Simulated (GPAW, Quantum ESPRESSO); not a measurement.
**AlHO2 (delta-AlOOH, Pmn2_1): the O K absorption edge**

Do two independent programs agree on the O K edge of AlHO2 (delta-AlOOH, Pmn2_1)? The same cell and functional are run with XSpectra and with GPAW.

Program: Quantum ESPRESSO 7.5. Level of theory: core-hole supercells, plane-wave PAW LDA (first program; GPAW 26.7.0 follows as the second). Results are calculated unless marked as measured.

### Step 1. The starting structure

Symmetry: Pmn2_1, No. 31, orthorhombic system. The conventional cell has a = 2.832 Å, b = 4.224 Å, c = 4.712 Å, α = 90.00°, β = 90.00°, γ = 90.00°. Al has 6 O at 1.86 to 2.03 Å nearest. Nearest to O lie 1 H at 1.05 Å and 3 Al at 1.96 to 2.03 Å. Nearest to O lie 1 H at 1.50 Å and 3 Al at 1.86 to 1.88 Å. Nearest to H lie 1 O at 1.05 Å. Farther neighbours and most contacts between anions are not listed.

### Step 2. Ground state of the crystal (Quantum ESPRESSO)

A plain self-consistent run shows whether there is a gap, which decides the set-up of the core-hole run.

The PAW data sets are made with ld1.x, with reconstruction data.

File scf.in:

```
&control
   calculation='scf', prefix='x', pseudo_dir='../pp', outdir='tmp', tprnfor=.true.
/
&system
   ibrav=0, nat=8, ntyp=4, nbnd=20
   ecutwfc=50, ecutrho=360
   occupations='smearing', smearing='mv', degauss=0.015
/
&electrons
   conv_thr=8.0e-08, electron_maxstep=120
   mixing_beta=0.5
/
ATOMIC_SPECIES
Al 1.0 Al.lda-nl-kjpaw.UPF
O3 1.0 O.lda-n-kjpaw.UPF
O 1.0 O.lda-n-kjpaw.UPF
H 1.0 H.lda-n-kjpaw.UPF
CELL_PARAMETERS angstrom
  2.83203000 0.00000000 0.00000000
  0.00000000 4.22417000 0.00000000
  0.00000000 0.00000000 4.71247000
ATOMIC_POSITIONS crystal
Al   0.50000000 0.27490000 0.50000000
Al   0.00000000 0.72510000 0.00000000
O3   0.50000000 0.99920000 0.85300000
O    0.00000000 0.00080000 0.35300000
O    0.50000000 0.49870000 0.15600000
O    0.00000000 0.50130000 0.65600000
H    0.50000000 0.19980000 0.98340000
H    0.00000000 0.80020000 0.48340000
K_POINTS automatic
9 6 6 0 0 0
```

Started as:

```console
$ OMP_NUM_THREADS=1 mpirun --oversubscribe --bind-to none -np 4 pw.x -nk 4 -in scf.in > scf.out
```

The log of the run:

```text
     [... banner and references ...]
using ibrav=0 with symmetry is DISCOURAGED, use correct ibrav instead

     G-vector sticks info
     --------------------

     Using Slab Decomposition

     bravais-lattice index     =            0
     lattice parameter (alat)  =       5.3518  a.u.
     unit-cell volume          =     380.4385 (a.u.)^3
     number of atoms/cell      =            8
     number of atomic types    =            4
     number of electrons       =        32.00
     number of Kohn-Sham states=           20
     kinetic-energy cutoff     =      50.0000  Ry
     charge density cutoff     =     360.0000  Ry
     scf convergence threshold =      8.0E-08
     mixing beta               =       0.5000
     number of iterations used =            8  plain     mixing
     Exchange-correlation= SLA  PZ   NOGX NOGC
                           (   1   1   0   0   0   0   0)

     celldm(1)=   5.351761  celldm(2)=   0.000000  celldm(3)=   0.000000
     celldm(4)=   0.000000  celldm(5)=   0.000000  celldm(6)=   0.000000

     crystal axes: (cart. coord. in units of alat)
               a(1) = (   1.000000   0.000000   0.000000 )
               a(2) = (   0.000000   1.491570   0.000000 )
               a(3) = (   0.000000   0.000000   1.663990 )

     reciprocal axes: (cart. coord. in units 2 pi/alat)
               b(1) = (  1.000000  0.000000  0.000000 )
               b(2) = (  0.000000  0.670435  0.000000 )
               b(3) = (  0.000000  0.000000  0.600965 )

     PseudoPot. #1 for Al:     Pseudo is Projector augmented-wave + core cor, Zval =  3.0

     ../pp/O.lda-n-kjpaw.UPF
     Pseudo is Projector augmented-wave + core cor, Zval =  6.0
     Shape of augmentation charge: PSQ
     Using radial grid of 1095 points,  4 beta functions with:
                l(1) =   0
                l(2) =   0
                l(3) =   1
                l(4) =   1
     Q(r) pseudized with 0 coefficients

     ../pp/O.lda-n-kjpaw.UPF
     Pseudo is Projector augmented-wave + core cor, Zval =  6.0
     Shape of augmentation charge: PSQ
     Using radial grid of 1095 points,  4 beta functions with:
                l(1) =   0
                l(2) =   0
                l(3) =   1
                l(4) =   1
     Q(r) pseudized with 0 coefficients

     ../pp/H.lda-n-kjpaw.UPF
     Pseudo is Projector augmented-wave, Zval =  1.0
     Shape of augmentation charge: PSQ
     Using radial grid of  929 points,  2 beta functions with:
                l(1) =   0
                l(2) =   0
     Q(r) pseudized with 0 coefficients

     atomic species   valence    mass     pseudopotential
     Al                3.00     1.00000     Al( 1.00)
     O3                6.00     1.00000     O ( 1.00)
     O                 6.00     1.00000     O ( 1.00)
     H                 1.00     1.00000     H ( 1.00)

      2 Sym. Ops. (no inversion) found

   Cartesian axes

     site n.     atom                  positions (alat units)
         1        Al     tau(   1) = (   0.5000000   0.4100325   0.8319951  )
         2        Al     tau(   2) = (   0.0000000   1.0815372   0.0000000  )
         3        O3     tau(   3) = (   0.5000000   1.4903764   1.4193836  )
         4        O      tau(   4) = (   0.0000000   0.0011933   0.5873885  )
         5        O      tau(   5) = (   0.5000000   0.7438458   0.2595825  )
         6        O      tau(   6) = (   0.0000000   0.7477239   1.0915775  )
         7        H      tau(   7) = (   0.5000000   0.2980156   1.6363679  )
         8        H      tau(   8) = (   0.0000000   1.1935540   0.8043728  )

     number of k points=   100  Marzari-Vanderbilt smearing, width (Ry)=  0.0150

     Number of k-points >= 100: set verbosity='high' to print them.

     Dense  grid:    43825 G-vectors     FFT dimensions: (  36,  50,  54)

     Smooth grid:    18103 G-vectors     FFT dimensions: (  25,  36,  45)

     Initial potential from superposition of free atoms

     starting charge      31.9959, renormalised to      32.0000
     Starting wfcs are   26 randomized atomic wfcs
     Checking if some PAW data can be deallocated...

     per-process dynamical memory:    49.7 Mb

     Self-consistent Calculation

     iteration #  1     ecut=    50.00 Ry     beta= 0.50
     Davidson diagonalization with overlap
     ethr =  1.00E-02,  avg # of iterations =  3.2

     total energy              =    -240.66128426 Ry
     estimated scf accuracy    <       1.41840978 Ry

     iteration #  2     ecut=    50.00 Ry     beta= 0.50
     Davidson diagonalization with overlap
     ethr =  4.43E-03,  avg # of iterations =  3.5

     total energy              =    -241.22541235 Ry
     estimated scf accuracy    <       0.09902593 Ry

     iteration #  3     ecut=    50.00 Ry     beta= 0.50
     Davidson diagonalization with overlap
     ethr =  3.09E-04,  avg # of iterations =  7.1

     total energy              =    -241.26075231 Ry
     estimated scf accuracy    <       0.05018896 Ry

     iteration #  4     ecut=    50.00 Ry     beta= 0.50
     Davidson diagonalization with overlap
     ethr =  1.57E-04,  avg # of iterations =  3.5

     total energy              =    -241.27547159 Ry
     estimated scf accuracy    <       0.00297134 Ry

     iteration #  5     ecut=    50.00 Ry     beta= 0.50
     Davidson diagonalization with overlap
     ethr =  9.29E-06,  avg # of iterations = 11.9

     total energy              =    -241.27367565 Ry
     estimated scf accuracy    <       0.02039916 Ry

[...]
total energy              =    -241.27685569 Ry
[...]
iteration # 10     ecut=    50.00 Ry     beta= 0.50
     Davidson diagonalization with overlap
     ethr =  1.77E-08,  avg # of iterations =  3.4

     total energy              =    -241.27685711 Ry
     estimated scf accuracy    <       0.00000083 Ry

     iteration # 11     ecut=    50.00 Ry     beta= 0.50
     Davidson diagonalization with overlap
     ethr =  2.58E-09,  avg # of iterations =  4.1

     total energy              =    -241.27685724 Ry
     estimated scf accuracy    <       0.00000032 Ry

     iteration # 12     ecut=    50.00 Ry     beta= 0.50
     Davidson diagonalization with overlap
     ethr =  9.97E-10,  avg # of iterations =  3.9

     End of self-consistent calculation

     Number of k-points >= 100: set verbosity='high' to print the bands.

     the Fermi energy is    11.4981 ev

!    total energy              =    -241.27685735 Ry
     total all-electron energy =     -1569.276305 Ry
     estimated scf accuracy    <          4.0E-09 Ry
     smearing contrib. (-TS)   =      -0.00000000 Ry
     internal energy E=F+TS    =    -241.27685735 Ry

     The total energy is F=E-TS. E is the sum of the following terms:
     one-electron contribution =     -25.45188812 Ry
     hartree contribution      =      35.38734828 Ry
     xc contribution           =     -36.84744650 Ry
     ewald contribution        =    -113.85733959 Ry
     one-center paw contrib.   =    -100.50753141 Ry

     convergence has been achieved in  12 iterations

     Forces acting on atoms (cartesian axes, Ry/au):

     atom    1 type  1   force =     0.00000000   -0.00710918   -0.00482239
     atom    2 type  1   force =     0.00000000    0.00710848   -0.00482283
     atom    3 type  2   force =     0.00000000   -0.00199057   -0.00099728
     atom    4 type  3   force =     0.00000000    0.00199164   -0.00099592
     atom    5 type  3   force =     0.00000000   -0.00662612   -0.00000110
     atom    6 type  3   force =     0.00000000    0.00662575    0.00000011
     atom    7 type  4   force =     0.00000000    0.00615611    0.00581983
     atom    8 type  4   force =     0.00000000   -0.00615611    0.00581959

     Total force =     0.019719     Total SCF correction =     0.000040

     XML data file, charge density, pseudopotentials, collected wavefunctions

=------------------------------------------------------------------------------=
   JOB DONE.
=------------------------------------------------------------------------------=
```

Elapsed: 31 s, on 4 MPI ranks of Arm Neoverse V1, shared host; peak memory 0.09 GiB; 2.1 min of CPU time.

Absorbing atoms carry a label of their own (element plus a letter or digit), as the spectrum program needs them as separate species.

The mesh shows a gap of 5.95 eV, so the hole is first treated in a charged cell, without the excited electron.

### Step 3. Spectrum without a core hole, O atom 3 (Quantum ESPRESSO)

Without a hole the spectrum is the empty density of states of the right symmetry on the absorber, weighted by matrix elements. It needs only the small cell and serves as the baseline.

The absorber has 1 H at 1.05 Å, 2 Al at 1.96 Å and 1 Al at 2.03 Å (distorted tetrahedral, site symmetry m).

File xspectra.in:

```
&input_xspectra
   calculation='xanes_dipole', edge='K'
   prefix='x', outdir='tmp', xiabs=2, xe0=9.3934
   xonly_plot=.false., x_save_file='xanes.sav'
   xniter=3000, xcheck_conv=20, xerror=0.005
   xcoordcrys=.false., xepsilon(1)=1, xepsilon(2)=0, xepsilon(3)=0
/
&plot
   xnepoint=413, xemin=-10, xemax=45, terminator=.true., cut_occ_states=.true.
   xgamma=0.4
/
&pseudos
   filecore='../O.wfc'
/
&cut_occ
   cut_desmooth=0.1, cut_stepl=0.05, cut_stepu=0.05, cut_ierror=1e-5
/
8 5 5 0 0 0
```

Started as:

```console
$ OMP_NUM_THREADS=1 mpirun --oversubscribe --bind-to none -np 4 xspectra.x -nk 4 -in xspectra.in > xspectra.out
```

The log of the run:

```text
     [... banner and references ...]
Reading input_file

     calculation: xanes_dipole

     xepsilon  [cartesian coordinates]:   1.000000   0.000000   0.000000

     xonly_plot: FALSE
        => complete calculation: Lanczos + spectrum plot

     filecore (core-wavefunction file): ../O.wfc

     main plot parameters:
        cut_occ_states: TRUE
        gamma_mode:  constant
        -> using xgamma [eV]:  0.40
        xemin [eV]: -10.00
        xemax [eV]:  45.00
        xnepoint:  413
        xe0 [eV]:   9.393400 (energy zero read in input file)

[...]
Results of STEP 1 successfully written in x_save_file
     x_save_file name:
     ->  xanes.sav
     x_save_file version:  2

     ... End STEP 1 ...

     ... Begin STEP 2 ...

     The spectrum is calculated using the following parameters:
        xe0 [eV]:    9.3934
        the occupied states are elimintate from the spectrum
        xemin [eV]: -10.00
        xemax [eV]:  45.00
        xnepoint:  413
        constant broadening parameter [eV]:    0.400
        Core level energy [eV]:  -543.1
         (from electron binding energy of neutral atoms in X-ray data booklet)

     Cross-section successfully written in xanes.dat

     ... End STEP 2 ...

                                END JOB XSpectra
```

The job ended after 75 s (4 MPI ranks; peak memory 0.07 GiB).

The O K spectrum, O atom 3, no core hole (energy from the lowest empty level; intensity scaled to a mean of 1 over the first 20 eV; the points at xe0, where the cut of filled states can leave a spike, are interpolated; polarised curves are means over the symmetry-equivalent atoms):

| E (eV) | isotropic | ε ∥ x | ε ∥ y | ε ∥ z |
| --- | --- | --- | --- | --- |
| -2.0 | 0.03 | 0.03 | 0.03 | 0.03 |
| -1.5 | 0.04 | 0.04 | 0.04 | 0.04 |
| -1.0 | 0.05 | 0.05 | 0.04 | 0.05 |
| -0.5 | 0.05 | 0.06 | 0.05 | 0.06 |
| 0.0 | 0.07 | 0.07 | 0.06 | 0.07 |
| 0.5 | 0.10 | 0.10 | 0.09 | 0.10 |
| 1.0 | 0.15 | 0.15 | 0.13 | 0.15 |
| 1.5 | 0.20 | 0.22 | 0.18 | 0.21 |
| 2.0 | 0.31 | 0.33 | 0.25 | 0.34 |
| 2.5 | 0.49 | 0.55 | 0.39 | 0.52 |
| 3.0 | 0.71 | 0.78 | 0.57 | 0.78 |
| 3.5 | 1.04 | 1.25 | 0.81 | 1.05 |
| 4.0 | 1.20 | 1.39 | 1.02 | 1.19 |
| 4.5 | 1.41 | 1.69 | 1.34 | 1.20 |
| 5.0 | 1.44 | 1.74 | 1.32 | 1.27 |
| 5.5 | 1.46 | 1.68 | 1.30 | 1.41 |
| 6.0 | 1.54 | 1.52 | 1.36 | 1.72 |
| 6.5 | 1.73 | 1.57 | 1.55 | 2.07 |
| 7.0 | 2.39 | 2.30 | 2.05 | 2.82 |
| 7.5 | 2.59 | 2.56 | 2.28 | 2.92 |
| 8.0 | 2.79 | 2.09 | 3.26 | 3.01 |
| 8.5 | 3.15 | 1.96 | 4.35 | 3.14 |
| 9.0 | 2.64 | 1.69 | 4.05 | 2.19 |
| 9.5 | 2.18 | 1.47 | 3.45 | 1.61 |
| 10.0 | 1.72 | 1.12 | 2.66 | 1.37 |
| 10.5 | 1.24 | 0.79 | 1.67 | 1.25 |
| 11.0 | 0.89 | 0.65 | 1.00 | 1.02 |
| 11.5 | 0.56 | 0.46 | 0.58 | 0.64 |
| 12.0 | 0.42 | 0.41 | 0.39 | 0.45 |
| 12.5 | 0.44 | 0.54 | 0.34 | 0.45 |
| 13.0 | 0.50 | 0.73 | 0.32 | 0.45 |
| 13.5 | 0.55 | 0.90 | 0.30 | 0.45 |
| 14.0 | 0.51 | 0.79 | 0.28 | 0.45 |
| 14.5 | 0.45 | 0.58 | 0.32 | 0.45 |
| 15.0 | 0.48 | 0.52 | 0.38 | 0.55 |
| 15.5 | 0.48 | 0.43 | 0.46 | 0.54 |
| 16.0 | 0.50 | 0.42 | 0.54 | 0.52 |
| 16.5 | 0.47 | 0.42 | 0.52 | 0.47 |
| 17.0 | 0.46 | 0.37 | 0.53 | 0.48 |
| 17.5 | 0.54 | 0.43 | 0.63 | 0.56 |
| 18.0 | 0.53 | 0.44 | 0.61 | 0.52 |
| 18.5 | 0.47 | 0.43 | 0.53 | 0.45 |
| 19.0 | 0.46 | 0.43 | 0.52 | 0.44 |
| 19.5 | 0.53 | 0.49 | 0.59 | 0.52 |
| 20.0 | 0.52 | 0.52 | 0.52 | 0.53 |
| 20.5 | 0.52 | 0.55 | 0.49 | 0.51 |
| 21.0 | 0.51 | 0.53 | 0.46 | 0.54 |
| 21.5 | 0.56 | 0.60 | 0.52 | 0.58 |
| 22.0 | 0.70 | 0.71 | 0.75 | 0.65 |
| 22.5 | 0.73 | 0.84 | 0.77 | 0.59 |
| 23.0 | 0.60 | 0.68 | 0.62 | 0.52 |
| 23.5 | 0.52 | 0.57 | 0.49 | 0.50 |
| 24.0 | 0.42 | 0.49 | 0.39 | 0.38 |
| 24.5 | 0.37 | 0.42 | 0.35 | 0.34 |
| 25.0 | 0.38 | 0.42 | 0.37 | 0.34 |
| 25.5 | 0.41 | 0.47 | 0.38 | 0.36 |
| 26.0 | 0.41 | 0.51 | 0.33 | 0.39 |
| 26.5 | 0.37 | 0.45 | 0.30 | 0.36 |
| 27.0 | 0.41 | 0.49 | 0.35 | 0.38 |
| 27.5 | 0.44 | 0.56 | 0.37 | 0.40 |
| 28.0 | 0.39 | 0.48 | 0.32 | 0.36 |
| 28.5 | 0.36 | 0.43 | 0.30 | 0.34 |
| 29.0 | 0.37 | 0.42 | 0.31 | 0.38 |
| 29.5 | 0.41 | 0.48 | 0.33 | 0.40 |
| 30.0 | 0.44 | 0.54 | 0.37 | 0.41 |
| 30.5 | 0.51 | 0.69 | 0.39 | 0.45 |
| 31.0 | 0.54 | 0.69 | 0.43 | 0.51 |
| 31.5 | 0.56 | 0.72 | 0.42 | 0.54 |
| 32.0 | 0.55 | 0.69 | 0.44 | 0.51 |

Main maxima below 24 eV (height): 8.4 eV (3.16), 13.6 eV (0.56), 17.6 eV (0.55) and 22.3 eV (0.75). A K edge sees empty p states on the absorber.

### Step 4. Another broadening

The final state's lifetime shortens with energy, so measured features broaden above the edge; the saved Lanczos coefficients are redrawn with a width that grows.

File xspectra_plot.in:

```
&input_xspectra
   calculation='xanes_dipole', edge='K'
   prefix='x', outdir='tmp', xiabs=2, xe0=9.3934
   xonly_plot=.true., x_save_file='xanes.sav'
   xniter=3000, xcheck_conv=20, xerror=0.005
   xcoordcrys=.false., xepsilon(1)=1, xepsilon(2)=0, xepsilon(3)=0
/
&plot
   xnepoint=413, xemin=-10, xemax=45, terminator=.true., cut_occ_states=.true.
   gamma_mode='variable', gamma_energy(1)=4, gamma_energy(2)=25, gamma_value(1)=0.3, gamma_value(2)=2.5
/
&pseudos
   filecore='../O.wfc'
/
&cut_occ
   cut_desmooth=0.1, cut_stepl=0.05, cut_stepu=0.05, cut_ierror=1e-5
/
8 5 5 0 0 0
```

Started as:

```console
$ OMP_NUM_THREADS=1 xspectra.x -in xspectra_plot.in > xspectra_plot.out
```

The log of the run:

```text
     [... banner and references ...]
Reading input_file
     -------------------------------------------------------------------------

     calculation: xanes_dipole

     xonly_plot: TRUE
        => only the spectrum plot

     main plot parameters:
        cut_occ_states: TRUE
        gamma_mode:  variable
        -> first, constant up to point ( 4.00, 0.30) [eV]
        -> then, linear up to point (25.00, 2.50) [eV]
        -> finally, constant up to xemax
        xemin [eV]: -10.00
        xemax [eV]:  45.00
        xnepoint:  413
[...]
xemin [eV]: -10.00
        xemax [eV]:  45.00
        xnepoint:  413
        energy-dependent broadening parameter:
         -> first, constant up to point ( 4.00, 0.30) [eV]
         -> then, linear up to point (25.00, 2.50) [eV]
         -> finally, constant up to xemax
        Core level energy [eV]:  -543.1
         (from electron binding energy of neutral atoms in X-ray data booklet)

     Cross-section successfully written in xanes.dat

     -------------------------------------------------------------------------
                                END JOB XSpectra
     -------------------------------------------------------------------------
[key lines of the parts left out:]
Fermi level [eV]:   6.4187
```

Wall time 7.4 s (1 MPI rank); peak memory 0.05 GiB.

With a Lorentzian half width 0.3 eV up to 4 eV, rising linearly to 2.5 eV at 25 eV (counted from xe0, 3.0 eV below the zero used here), the maxima are 8.3 eV (2.39).

### Step 5. Reference energy of the supercell (Quantum ESPRESSO)

The photon energy needs a difference of total energies, so the cell and mesh of the coming hole run are first run without a hole.

File scf.in:

```
&control
   calculation='scf', prefix='x', pseudo_dir='../pp', outdir='tmp', tprnfor=.true.
/
&system
   ibrav=0, nat=32, ntyp=3, nbnd=68
   ecutwfc=50, ecutrho=360
   occupations='fixed'
/
&electrons
   conv_thr=3.2e-07, electron_maxstep=120
   mixing_beta=0.5
/
ATOMIC_SPECIES
Al 1.0 Al.lda-nl-kjpaw.UPF
O 1.0 O.lda-n-kjpaw.UPF
H 1.0 H.lda-n-kjpaw.UPF
CELL_PARAMETERS angstrom
  0.00000000 4.22417000 4.71247000
  0.00000000 -4.22417000 4.71247000
  5.66406000 -4.22417000 0.00000000
ATOMIC_POSITIONS crystal
Al   0.51245000 0.98755000 0.25000000
Al   0.01245000 0.48755000 0.25000000
Al   0.26245000 0.23755000 0.75000000
Al   0.76245000 0.73755000 0.75000000
Al   0.36255000 0.63745000 0.00000000
Al   0.86255000 0.13745000 0.00000000
Al   0.11255000 0.88745000 0.50000000
Al   0.61255000 0.38745000 0.50000000
O    0.05110000 0.80190000 0.25000000
O    0.55110000 0.30190000 0.25000000
O    0.80110000 0.05190000 0.75000000
O    0.30110000 0.55190000 0.75000000
O    0.17690000 0.17610000 0.00000000
O    0.67690000 0.67610000 0.00000000
O    0.92690000 0.42610000 0.50000000
O    0.42690000 0.92610000 0.50000000
O    0.45235000 0.70365000 0.25000000
O    0.95235000 0.20365000 0.25000000
O    0.20235000 0.95365000 0.75000000
O    0.70235000 0.45365000 0.75000000
O    0.57865000 0.07735000 0.00000000
O    0.07865000 0.57735000 0.00000000
O    0.32865000 0.32735000 0.50000000
O    0.82865000 0.82735000 0.50000000
H    0.71660000 0.26680000 0.25000000
H    0.21660000 0.76680000 0.25000000
H    0.46660000 0.51680000 0.75000000
H    0.96660000 0.01680000 0.75000000
H    0.64180000 0.84160000 0.00000000
H    0.14180000 0.34160000 0.00000000
H    0.39180000 0.09160000 0.50000000
H    0.89180000 0.59160000 0.50000000
K_POINTS automatic
4 4 4 0 0 0
```

Started as:

```console
$ OMP_NUM_THREADS=1 mpirun --oversubscribe --bind-to none -np 4 pw.x -nk 4 -in scf.in > scf.out
```

The log of the run:

```text
     [... banner and references ...]
[banner, memory and clock lines left out]
Found identity + ( -0.5000  0.5000  0.0000) symmetry
     This is a supercell, fractional translations are disabled
     using ibrav=0 with symmetry is DISCOURAGED, use correct ibrav instead

     G-vector sticks info

     bravais-lattice index     =            0
     lattice parameter (alat)  =      11.9593  a.u.
     unit-cell volume          =    1521.7539 (a.u.)^3
     number of atoms/cell      =           32
[...]
Forces acting on atoms (cartesian axes, Ry/au):

     atom    1 type  1   force =    -0.00000021   -0.00709938   -0.00481246
     atom    2 type  1   force =     0.00000039   -0.00709960   -0.00481224
     atom    3 type  1   force =     0.00000021   -0.00709938   -0.00481246
[...]
atom   31 type  3   force =    -0.00000009   -0.00615147    0.00582350
     atom   32 type  3   force =     0.00000009   -0.00615147    0.00582350

     Total force =     0.039444     Total SCF correction =     0.000142

     XML data file, charge density, pseudopotentials, collected wavefunctions
[key lines of the parts left out:]
!    total energy              =    -965.10742509 Ry
convergence has been achieved in  14 iterations
```

The job ended after 4.3 min (4 MPI ranks; peak memory 0.28 GiB; 17 min of CPU time).

Reference energy: -85404.367 eV with the cores included.

(Part 1 of 6 ends here.)

[Banner, clock and machine lines of the logs are left out without a mark of their own.]

[Logs are printed without paths, hosts, clocks, repeated set-up lines and the standing remarks that a program may print on its own settings, such as how far it seeks lower states.]

[Hosts, paths, dates, database ids (printed as entryN), source tags and the programs' standing remarks are cut or masked in the printed files.]

[Lists of maxima count a maximum above −3 eV only where it reaches 4 % of the highest in the window and stands out from its surroundings by 2 % of it (1.5 % where it reaches 55 %); shoulders and weaker maxima are passed over, and of the rest the first, up to two pre-edge ones and the few strongest are named.]
